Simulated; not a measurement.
**A convergence test on CuCl (Nantokite): k mesh of the density**

How far can the k mesh of the density be lowered for the gap of CuCl (Nantokite)?

Main program and level: unnamed code; DFT, PBE, plane waves, PAW; PAW set soft_1.

Report form: the programs' logs are mostly left out.

The database entry behind the starting cell differs from later determinations by our own check (0.1 to 0.3 % short, probably kX units), so it need not match the best structure at ambient conditions.

## Step 1: The starting structure

The structure is cubic, space group F-43m (No. 216). Conventional cell: a = 5.406 Å, b = 5.406 Å, c = 5.406 Å, α = 90.00°, β = 90.00°, γ = 90.00°. Cu has 4 Cl at 2.34 Å nearest. Nearest to Cl lie 4 Cu at 2.34 Å. Farther neighbours and most contacts between anions are not listed.

The cell and positions come from the Crystallography Open Database and are kept as given unless a step says otherwise.

## Step 2: k mesh of the density: 2×2×2

Contents of input.yaml:

```yaml
crystal:
  lattice:
    - [0.0, 2.70285, 2.70285]
    - [2.70285, 0.0, 2.70285]
    - [2.70285, 2.70285, 0.0]
  atoms:
    - { symbol: Cu, position: [0.0, 0.0, 0.0] }
    - { symbol: Cl, position: [0.25, 0.25, 0.25] }
kpoints:
  mp_grid: { grid: [2, 2, 2] }
  band_path:
    path:
      - [0.0, 0.0, 0.0]
      - [-0.5, -0.5, 0.0]
      - [-0.375, -0.375, 0.25]
      - [-0.375, 0.0, 0.375]
      - [0.0, 0.0, 0.5]
      - [-0.5, -0.25, 0.25]
    npoints: 1
hamiltonian:
  xc: pbe
  pseudopotentials: { kind: paw, paw: { folder: soft_1 } }
scf:
  occupations: { method: fixed }
  n_extra_bands: 4
output:
  eigenvalues: true
  write_density: true
  write_potential: true
  elf: true
  volumetric_format: npy
```

The run is started by

```console
$ dft run input.yaml --threads 3 --pin off --max-ram 92160MiB --backend cuda --events-out ev --progress --plain --runs-dir out --devices 1 --max-vram 13GiB
```

Elapsed: 5.5 s, on 1 × NVIDIA H100 80GB HBM3 (shared by 6 runs) with 3 threads of AMD EPYC 7R13 (Zen 3), shared host; peak memory 0.89 GiB; 2.7 s of CPU time.

This step gave:

- gap: 0.6319 eV
- valence top at: Γ
- conduction bottom at: Γ
- least direct gap: 0.6319 eV

The gap is direct, at Γ.

## Step 3: k mesh of the density: 4×4×4

Changes to input.yaml since step 2:

```diff
@@ -9,3 +9,3 @@
 kpoints:
-  mp_grid: { grid: [2, 2, 2] }
+  mp_grid: { grid: [4, 4, 4] }
   band_path:
@@ -27,5 +27 @@
   eigenvalues: true
-  write_density: true
-  write_potential: true
-  elf: true
-  volumetric_format: npy
```

It took 8.4 s on 1 × NVIDIA H100 80GB HBM3 (shared by 6 runs) with 3 threads; peak memory 0.87 GiB; 2.9 s of CPU time.

Numbers from this step:

```
gap                  : 0.5360 eV
valence top at       : Γ
conduction bottom at : Γ
least direct gap     : 0.5360 eV
```

The gap is 0.536 eV, −0.096 eV from the run before at this level.

## Step 4: k mesh of the density: 8×8×8 (the default)

input.yaml, the sections that differ from step 3:

```yaml
kpoints:
  mp_grid: { grid: [8, 8, 8] }
  band_path:
    path:
      - [[0.0, 0.0, 0.0], [-0.5, -0.5, 0.0], [-0.375, -0.375, 0.25]]
      - [[-0.375, 0.0, 0.375], [0.0, 0.0, 0.0], [0.0, 0.0, 0.5], [-0.5, -0.25, 0.25], [-0.5, -0.5, 0.0]]
    npoints: 10
scf:
  occupations: { method: fermi_dirac, width: 0.02 }
  n_extra_bands: 4
output:
  eigenvalues: true
  write_density: true
  write_potential: true
  elf: true
  volumetric_format: npy
# crystal, hamiltonian: as in step 3
```

Wall time 5.5 s (1 × NVIDIA H100 80GB HBM3 (shared by 6 runs) with 3 threads); peak memory 0.9 GiB.

This step gave:

* gap: 0.5417 eV
* valence top at: Γ
* conduction bottom at: Γ
* least direct gap: 0.5417 eV

The gap is 0.542 eV, +0.006 eV from the run before at this level.

## Step 5: k mesh of the density: 10×10×10

input.yaml, the sections that differ from step 4:

```yaml
kpoints:
  mp_grid: { grid: [10, 10, 10] }
  band_path:
    path:
      - [0.0, 0.0, 0.0]
      - [-0.5, -0.5, 0.0]
      - [-0.375, -0.375, 0.25]
      - [-0.375, 0.0, 0.375]
      - [0.0, 0.0, 0.5]
      - [-0.5, -0.25, 0.25]
    npoints: 1
scf:
  occupations: { method: fixed }
  n_extra_bands: 4
output:
  eigenvalues: true
# crystal, hamiltonian: as in step 4
```

The job ended after 11 s (1 × NVIDIA H100 80GB HBM3 (shared by 6 runs) with 3 threads; peak memory 0.88 GiB; 3.8 s of CPU time).

This step gave:

```
gap                  : 0.5421 eV
valence top at       : Γ
conduction bottom at : Γ
least direct gap     : 0.5421 eV
```

The gap is 0.542 eV, as in the run before at this level.

## Step 6: The series

Differences are against the last row; a negative gap means that bands overlap, and a run with a band path holds that path's time. Times are wall times on 1 × NVIDIA H100 80GB HBM3 (shared by 6 runs) with 3 threads of AMD EPYC 7R13 (Zen 3), shared host, good to a factor of about two.

```csv
k mesh of the density,gap (eV),direct gap (eV),gap error (eV),energy error (meV/atom),irreducible k,time
2×2×2,0.632,0.632,+0.090,+237.6,3,5.5 s
4×4×4,0.536,0.536,−0.006,+6.9,8,8.4 s
8×8×8,0.542,0.542,−0.0004,+0.0,29,5.5 s
10×10×10,0.542,0.542,+0.000,+0.0,47,11 s
```

## Step 7: Summary of results

```yaml
2x2x2: 0.632 eV
4x4x4: 0.536 eV
8x8x8: 0.542 eV
10x10x10: 0.542 eV
```

In words: The gap holds to 0.02 eV from 4×4×4 on. At 2×2×2 the gap is off by +0.090 eV and the energy by +238 meV/atom. The gap is read over the mesh and added points near the edges, so meshes differ mainly through the density and, for a hybrid, the exchange operator. The runs have no spin polarisation. For a closed low-spin shell that is the natural state; where a d or f shell is open it is a constraint, and the gap is then not the crystal's own.

[Paths, hosts, dates, memory and timing lines, banners, echoed tables and standing remarks are left out of the program output.]

[Logs are printed without paths, hosts, clocks, repeated set-up lines and the standing remarks that a program may print on its own settings, such as how far it seeks lower states.]

[Runs of the session that timed out or met a known fault of the program may be left out.]

[Cells called generated may have been cut or substituted from an entry of the Crystallography Open Database or the Materials Project.]

[Hosts, paths, dates, database ids (printed as entryN), source tags and the programs' standing remarks are cut or masked in the printed files.]
